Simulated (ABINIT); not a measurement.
# RbBr (Pm-3m): G0W0 in ABINIT against the bands in the screening

Wanted: the cheapest bands in the screening that holds the gap of RbBr (Pm-3m).

Main program and level: ABINIT 10.8.3; LDA and many-body steps on it, plane waves.

**1. The structure**

It takes space group Pm-3m (No. 221, cubic). Conventional cell: a = 4.126 Å, b = 4.126 Å, c = 4.126 Å, α = 90.00°, β = 90.00°, γ = 90.00°. Nearest to Rb lie 8 Br at 3.57 Å. Br has 8 Rb at 3.57 Å nearest. Farther neighbours and most contacts between anions are not listed.

Structure file:

```cif
data_structure
_symmetry_space_group_name_H-M 'Pm-3m'
_symmetry_Int_Tables_number 221
_cell_length_a 4.1261
_cell_length_b 4.1261
_cell_length_c 4.1261
_cell_angle_alpha 90.000
_cell_angle_beta 90.000
_cell_angle_gamma 90.000
_cell_volume 70.24
loop_
_atom_site_label
_atom_site_type_symbol
_atom_site_symmetry_multiplicity
_atom_site_Wyckoff_symbol
_atom_site_fract_x
_atom_site_fract_y
_atom_site_fract_z
_atom_site_occupancy
Rb1 Rb 1 a 0.00000 0.00000 0.00000 1
Br1 Br 1 b 0.50000 0.50000 0.50000 1
```

The cell and positions are those that the Materials Project relaxed with its own functionals (PBE, PBE+U or r2SCAN), kept fixed. This is not the form that RbBr usually takes at ambient conditions.

**2. Screening, 4×4×4 mesh, 16 bands, screening to 106.1 eV**

This step: ABINIT 10.8.3; RPA screening on LDA, plane waves, norm-conserving pseudopotentials.

The RPA dielectric matrix is built and inverted for each q.

Contents of run.abi:

```
acell 3*1.0 Angstrom
rprim 
  4.126077300000 0.000000000000 0.000000000000
  0.000000000000 4.126077300000 0.000000000000
  0.000000000000 0.000000000000 4.126077300000
ntypat 2
znucl 37 35
natom 2
typat 1 2
xred 
  0.000000000000 0.000000000000 0.000000000000
  0.500000000000 0.500000000000 0.500000000000
pp_dirpath "pseudos"
pseudos "Rb.upf, Br.upf"
ecut 18
ngkpt 4 4 4
nshiftk 1
shiftk 0 0 0
kptopt 1
chksymbreak 0
istwfk *1
occopt 1
irdwfk 1
optdriver 3
nband 16
ecuteps 3.9
inclvkb 2
awtr 1
symchi 1
indata_prefix "in"
outdata_prefix "out"
tmpdata_prefix "tmp"
```

Started as:

```sh
OMP_NUM_THREADS=1 mpirun -n 4 abinit run.abi > log
```

The log of the run:

```text
.Version 10.8.3 of ABINIT. v10.8.2 released Aug 2026.

 Symmetries : space group Pm -3 m (#221); Bravais cP (primitive cubic)
[... echo of the input left out ...]
== DATASET  1 ==================================================================
-   mpi_nproc: 4, omp_nthreads: 1 (-1 if OMP is not activated)

--- !DatasetInfo
iteration_state: {dtset: 1, }
dimensions: {natom: 2, nkpt: 10, mband: 16, nsppol: 1, nspinor: 1, nspden: 1, mpw: 1750, }
cutoff_energies: {ecut:  18.0, pawecutdg:  -1.0, }
electrons: {nelect:   1.60000000E+01, charge:   0.00000000E+00, occopt:   1.00000000E+00, tsmear:   1.00000000E-02, }

 SCREENING: Calculation of the susceptibility and dielectric matrices

 Based on a program developped by R.W. Godby, V. Olevano, G. Onida, and L. Reining.
 Incorporated in ABINIT by V. Olevano, G.-M. Rignanese, and M. Torrent.
.Using double precision arithmetic ; gwpc =  8

[... cell and pseudopotentials left out ...]
--------------------------------------------------------------------------------

 ==== K-mesh for the wavefunctions ====
 Number of points in the irreducible wedge :    10
[... list of points left out ...]
 Together with 48 symmetry operations and time-reversal symmetry
 yields    64 points in the full Brillouin Zone.

 ==== Q-mesh for the screening function ====
 Number of points in the irreducible wedge :    10
[... list of points left out ...]
 Together with 48 symmetry operations and time-reversal symmetry
 yields    64 points in the full Brillouin Zone.

 setmesh: FFT mesh size selected  =    24x   24x   24
          total number of points  =        13824

 vcoul_init : cutoff-mode = AUXILIARY_FUNCTION
 q-points for optical limit:   1
     1)      0.000010    0.000020    0.000030

- screening: taking advantage of time-reversal symmetry
- Maximum band index for partially occupied states nbvw = 8
- Remaining bands to be divided among processors   nbcw = 8
- Number of bands treated by each node ~2

 Number of electrons calculated from density =   16.0000; Expected =   16.0000
 average of density, n =  0.033753
 r_s =    1.9196
 omega_plasma =   17.7219 [eV]

 calculating chi0 at frequencies [eV] :
  1    0.000000E+00    0.000000E+00
  2    0.000000E+00    1.772194E+01

--------------------------------------------------------------------------------
  q-point number  1        q = ( 0.000000, 0.000000, 0.000000) [r.l.u.]
--------------------------------------------------------------------------------
[... chi0 elements left out ...]
 For q-point:  0.000010 0.000020 0.000030
  dielectric constant =   2.8090
  dielectric constant without local fields =   3.1700

  Average fulfillment of the sum rule on Im[epsilon] for q-point    1 :     19.50  [%]
[... wings left out ...]
  q-point number  2        q = ( 0.250000, 0.000000, 0.000000) [r.l.u.]
--------------------------------------------------------------------------------
[... chi0 elements left out ...]
  Average fulfillment of the sum rule on Im[epsilon] for q-point    2 :     52.56  [%]

 [... 8 further q-points ...]
```

It took 3.2 s on 4 MPI ranks of Arm Neoverse V2, shared host; peak memory 0.38 GiB.

Numbers from this step:

| Item | Value |
| --- | --- |
| ε∞ with local fields, on this mesh, along the program's q direction | 2.809 |
| the same without local fields | 3.17 |
| plasma frequency | 17.72 eV |
| plane waves in the screening matrix | 179 |

Local fields lower ε∞ by 11 %. On a Γ-centred mesh this coarse the value itself is usually too large, while a short band sum pulls it down.

**3. 16 bands**

The self-energy is evaluated for the states that the input lists, and the levels follow from it, in one-shot runs by the linearised quasiparticle equation.

This step: G0W0 on LDA, plane waves, norm-conserving pseudopotentials.

run.abi, as its differences from that of step 2:

```diff
@@ -23,8 +23,17 @@
 irdwfk 1
-optdriver 3
-nband 16
+optdriver 4
+nband 36
+gwcalctyp 0
+ecutsigx 18
+symsigma 1
+nkptgw 2
+kptgw 
+  0.5000000000 0.5000000000 0.0000000000
+  0.0000000000 0.0000000000 0.0000000000
+bdgw 
+  6 10
+  6 11
 ecuteps 3.9
-inclvkb 2
-awtr 1
-symchi 1
+irdscr 1
+ppmodel 1
 indata_prefix "in"
```

The log of the run:

```text
.Version 10.8.3 of ABINIT. v10.8.2 released Aug 2026.

 Symmetries : space group Pm -3 m (#221); Bravais cP (primitive cubic)
[... echo of the input left out ...]
== DATASET  1 ==================================================================
-   mpi_nproc: 4, omp_nthreads: 1 (-1 if OMP is not activated)

--- !DatasetInfo
iteration_state: {dtset: 1, }
dimensions: {natom: 2, nkpt: 10, mband: 36, nsppol: 1, nspinor: 1, nspden: 1, mpw: 1750, }
cutoff_energies: {ecut:  18.0, pawecutdg:  -1.0, }
electrons: {nelect:   1.60000000E+01, charge:   0.00000000E+00, occopt:   1.00000000E+00, tsmear:   1.00000000E-02, }

 SIGMA: Calculation of the GW corrections

 Based on a program developped by R.W. Godby, V. Olevano, G. Onida, and L. Reining.
 Incorporated in ABINIT by V. Olevano, G.-M. Rignanese, and M. Torrent.
.Using double precision arithmetic ; gwpc =  8

[... cell and pseudopotentials left out ...]
--------------------------------------------------------------------------------

 ==== K-mesh for the wavefunctions ====
 Number of points in the irreducible wedge :    10
[... list of points left out ...]
 Together with 48 symmetry operations and time-reversal symmetry
 yields    64 points in the full Brillouin Zone.

 ==== Q-mesh for screening function ====
 Number of points in the irreducible wedge :    10
[... list of points left out ...]
 Together with 48 symmetry operations and time-reversal symmetry
 yields    64 points in the full Brillouin Zone.

 vcoul_init : cutoff-mode = AUXILIARY_FUNCTION
 q-points for optical limit:   1
     1)      0.000010    0.000020    0.000030
 setmesh: FFT mesh size selected  =    30x   30x   30
          total number of points  =        27000

 Number of electrons calculated from density =   16.0000; Expected =   16.0000
 average of density, n =  0.033753
 r_s =    1.9196
 omega_plasma =   17.7219 [eV]

 === KS Band Gaps ===
  >>>> For spin  1
   Minimum direct gap =   3.8318 [eV], located at k-point      :   0.0000  0.0000  0.0000
   Fundamental gap    =   3.6730 [eV], Top of valence bands at :   0.5000  0.5000  0.0000
                                       Bottom of conduction at :   0.0000  0.0000  0.0000
 SIGMA fundamental parameters:
 PLASMON POLE MODEL  1
 number of plane-waves for SigmaX                 1743
 number of plane-waves for SigmaC and W            179
 number of plane-waves for wavefunctions          1743
 number of bands                                    36
 number of independent spin polarizations            1
 number of spinorial components                      1
 number of k-points in IBZ                          10
 number of q-points in IBZ                          10
 number of symmetry operations                      48
 number of k-points in BZ                           64
 number of q-points in BZ                           64
 number of frequencies for dSigma/dE                 9
 frequency step for dSigma/dE [eV]                0.25
 number of omega for Sigma on real axis              0
 max omega for Sigma on real axis  [eV]           0.00
 zcut for avoiding poles [eV]                     0.10

 EPSILON^-1 parameters (SCR file):
 dimension of the eps^-1 matrix on file            179
 dimension of the eps^-1 matrix used               179
 number of plane-waves for wavefunctions          1743
 number of bands                                    16
 number of q-points in IBZ                          10
 number of frequencies                               2
 number of real frequencies                          1
 number of imag frequencies                          1

 matrix elements of self-energy operator (all in [eV])

 Perturbative Calculation

--- !SelfEnergy_ee
iteration_state: {dtset: 1, }
kpoint     : [   0.500,    0.500,    0.000, ]
spin       : 1
KS_gap     :    4.993
QP_gap     :    7.856
Delta_QP_KS:    2.863
data: !SigmaeeData |
     Band     E0 <VxcDFT>   SigX SigC(E0)      Z dSigC/dE  Sig(E)    E-E0       E
        6  -1.140 -12.018 -16.113   2.573   0.805  -0.242 -13.244  -1.225  -2.366
        7  -1.140 -12.018 -16.113   2.573   0.805  -0.242 -13.244  -1.225  -2.366
        8  -0.062 -12.756 -16.559   2.480   0.819  -0.222 -13.838  -1.082  -1.144
        9   4.931  -7.756  -3.282  -2.404   0.860  -0.163  -5.975   1.781   6.712
       10   5.895  -8.394  -3.752  -2.349   0.861  -0.162  -6.420   1.973   7.868

--- !SelfEnergy_ee
iteration_state: {dtset: 1, }
kpoint     : [   0.000,    0.000,    0.000, ]
spin       : 1
KS_gap     :    3.832
QP_gap     :    6.627
Delta_QP_KS:    2.795
data: !SigmaeeData |
     Band     E0 <VxcDFT>   SigX SigC(E0)      Z dSigC/dE  Sig(E)    E-E0       E
        6  -0.221 -12.661 -16.491   2.478   0.818  -0.222 -13.767  -1.106  -1.327
        7  -0.221 -12.661 -16.491   2.478   0.818  -0.222 -13.767  -1.106  -1.327
        8  -0.221 -12.661 -16.491   2.478   0.818  -0.222 -13.767  -1.106  -1.327
        9   3.611  -7.954  -3.630  -2.362   0.861  -0.161  -6.265   1.689   5.300
       10   5.256  -7.801  -3.306  -2.365   0.860  -0.163  -5.969   1.831   7.088
       11   5.256  -7.801  -3.306  -2.365   0.860  -0.163  -5.969   1.831   7.088

== END DATASET(S) ==============================================================
================================================================================

 -outvars: echo values of variables after computation  --------
           etotal      0.0000000000E+00
            nband          36
             nkpt          10
          spgroup         221
 [... the other variables as echoed above ...]

 Calculation completed.
```

The job ended after 3.9 s (4 MPI ranks; peak memory 0.45 GiB; 15 s of CPU time).

This step gave:

* G0W0 gap on the points computed: 6.444 eV
* starting gap on the mesh: 3.673 eV
* k of the valence top: 0.5, 0.5, 0
* k of the conduction bottom: 0, 0, 0
* Z at the valence top: 0.819
* Z at the conduction bottom: 0.861
* least direct G0W0 gap on the computed points: 6.627 eV

The gap on the mesh goes from 3.67 eV to 6.44 eV, a correction of +2.77 eV.

**4. Screening, 4×4×4 mesh, 36 bands, screening to 106.1 eV**

This step: RPA screening on LDA, plane waves, norm-conserving pseudopotentials.

run.abi, as its differences from that of step 3:

```diff
@@ -23,17 +23,8 @@
 irdwfk 1
-optdriver 4
+optdriver 3
 nband 36
-gwcalctyp 0
-ecutsigx 18
-symsigma 1
-nkptgw 2
-kptgw 
-  0.5000000000 0.5000000000 0.0000000000
-  0.0000000000 0.0000000000 0.0000000000
-bdgw 
-  6 10
-  6 11
 ecuteps 3.9
-irdscr 1
-ppmodel 1
+inclvkb 2
+awtr 1
+symchi 1
 indata_prefix "in"
```

The log of the run:

```text
.Version 10.8.3 of ABINIT. v10.8.2 released Aug 2026.

 Symmetries : space group Pm -3 m (#221); Bravais cP (primitive cubic)
[... echo of the input left out ...]
== DATASET  1 ==================================================================
-   mpi_nproc: 4, omp_nthreads: 1 (-1 if OMP is not activated)

--- !DatasetInfo
iteration_state: {dtset: 1, }
dimensions: {natom: 2, nkpt: 10, mband: 36, nsppol: 1, nspinor: 1, nspden: 1, mpw: 1750, }
cutoff_energies: {ecut:  18.0, pawecutdg:  -1.0, }
electrons: {nelect:   1.60000000E+01, charge:   0.00000000E+00, occopt:   1.00000000E+00, tsmear:   1.00000000E-02, }

 SCREENING: Calculation of the susceptibility and dielectric matrices

 Based on a program developped by R.W. Godby, V. Olevano, G. Onida, and L. Reining.
 Incorporated in ABINIT by V. Olevano, G.-M. Rignanese, and M. Torrent.
.Using double precision arithmetic ; gwpc =  8

[... cell and pseudopotentials left out ...]
--------------------------------------------------------------------------------

 ==== K-mesh for the wavefunctions ====
 Number of points in the irreducible wedge :    10
[... list of points left out ...]
 Together with 48 symmetry operations and time-reversal symmetry
 yields    64 points in the full Brillouin Zone.

 ==== Q-mesh for the screening function ====
 Number of points in the irreducible wedge :    10
[... list of points left out ...]
 Together with 48 symmetry operations and time-reversal symmetry
 yields    64 points in the full Brillouin Zone.

 setmesh: FFT mesh size selected  =    24x   24x   24
          total number of points  =        13824

 vcoul_init : cutoff-mode = AUXILIARY_FUNCTION
 q-points for optical limit:   1
     1)      0.000010    0.000020    0.000030

- screening: taking advantage of time-reversal symmetry
- Maximum band index for partially occupied states nbvw = 8
- Remaining bands to be divided among processors   nbcw = 28
- Number of bands treated by each node ~7

 Number of electrons calculated from density =   16.0000; Expected =   16.0000
 average of density, n =  0.033753
 r_s =    1.9196
 omega_plasma =   17.7219 [eV]

 calculating chi0 at frequencies [eV] :
  1    0.000000E+00    0.000000E+00
  2    0.000000E+00    1.772194E+01

--------------------------------------------------------------------------------
  q-point number  1        q = ( 0.000000, 0.000000, 0.000000) [r.l.u.]
--------------------------------------------------------------------------------
[... chi0 elements left out ...]
 For q-point:  0.000010 0.000020 0.000030
  dielectric constant =   2.8649
  dielectric constant without local fields =   3.3957

  Average fulfillment of the sum rule on Im[epsilon] for q-point    1 :     54.02  [%]
[... wings left out ...]
  q-point number  2        q = ( 0.250000, 0.000000, 0.000000) [r.l.u.]
--------------------------------------------------------------------------------
[... chi0 elements left out ...]
  Average fulfillment of the sum rule on Im[epsilon] for q-point    2 :     80.51  [%]

 [... 8 further q-points ...]
```

It took 6 s on 4 MPI ranks; peak memory 0.43 GiB.

This step gave:

```
ε∞ with local fields, on this mesh, along the program's q direction : 2.865
the same without local fields                                       : 3.396
plasma frequency                                                    : 17.72 eV
plane waves in the screening matrix                                 : 179
```

[end of part 1 of 2]

[Paths, hosts, dates, memory and timing lines, banners, echoed tables and standing remarks are left out of the program output.]

[Logs are printed without paths, hosts, clocks, repeated set-up lines and the standing remarks that a program may print on its own settings, such as how far it seeks lower states.]

[Runs of the session that timed out or met a known fault of the program may be left out.]

[Hosts, paths, dates, database ids (printed as entryN), source tags and the programs' standing remarks are cut or masked in the printed files.]

[G0W0 gaps are taken among the corrected bands and points alone; a level outside them can change the order at an edge.]

[Where the unnamed code stands beside ABINIT at settings called matched, ABINIT's density can come from a denser mesh and the files from another edition; pairs whose starting gaps differed by over 0.03 eV were left out, so agreement reads better than it is.]
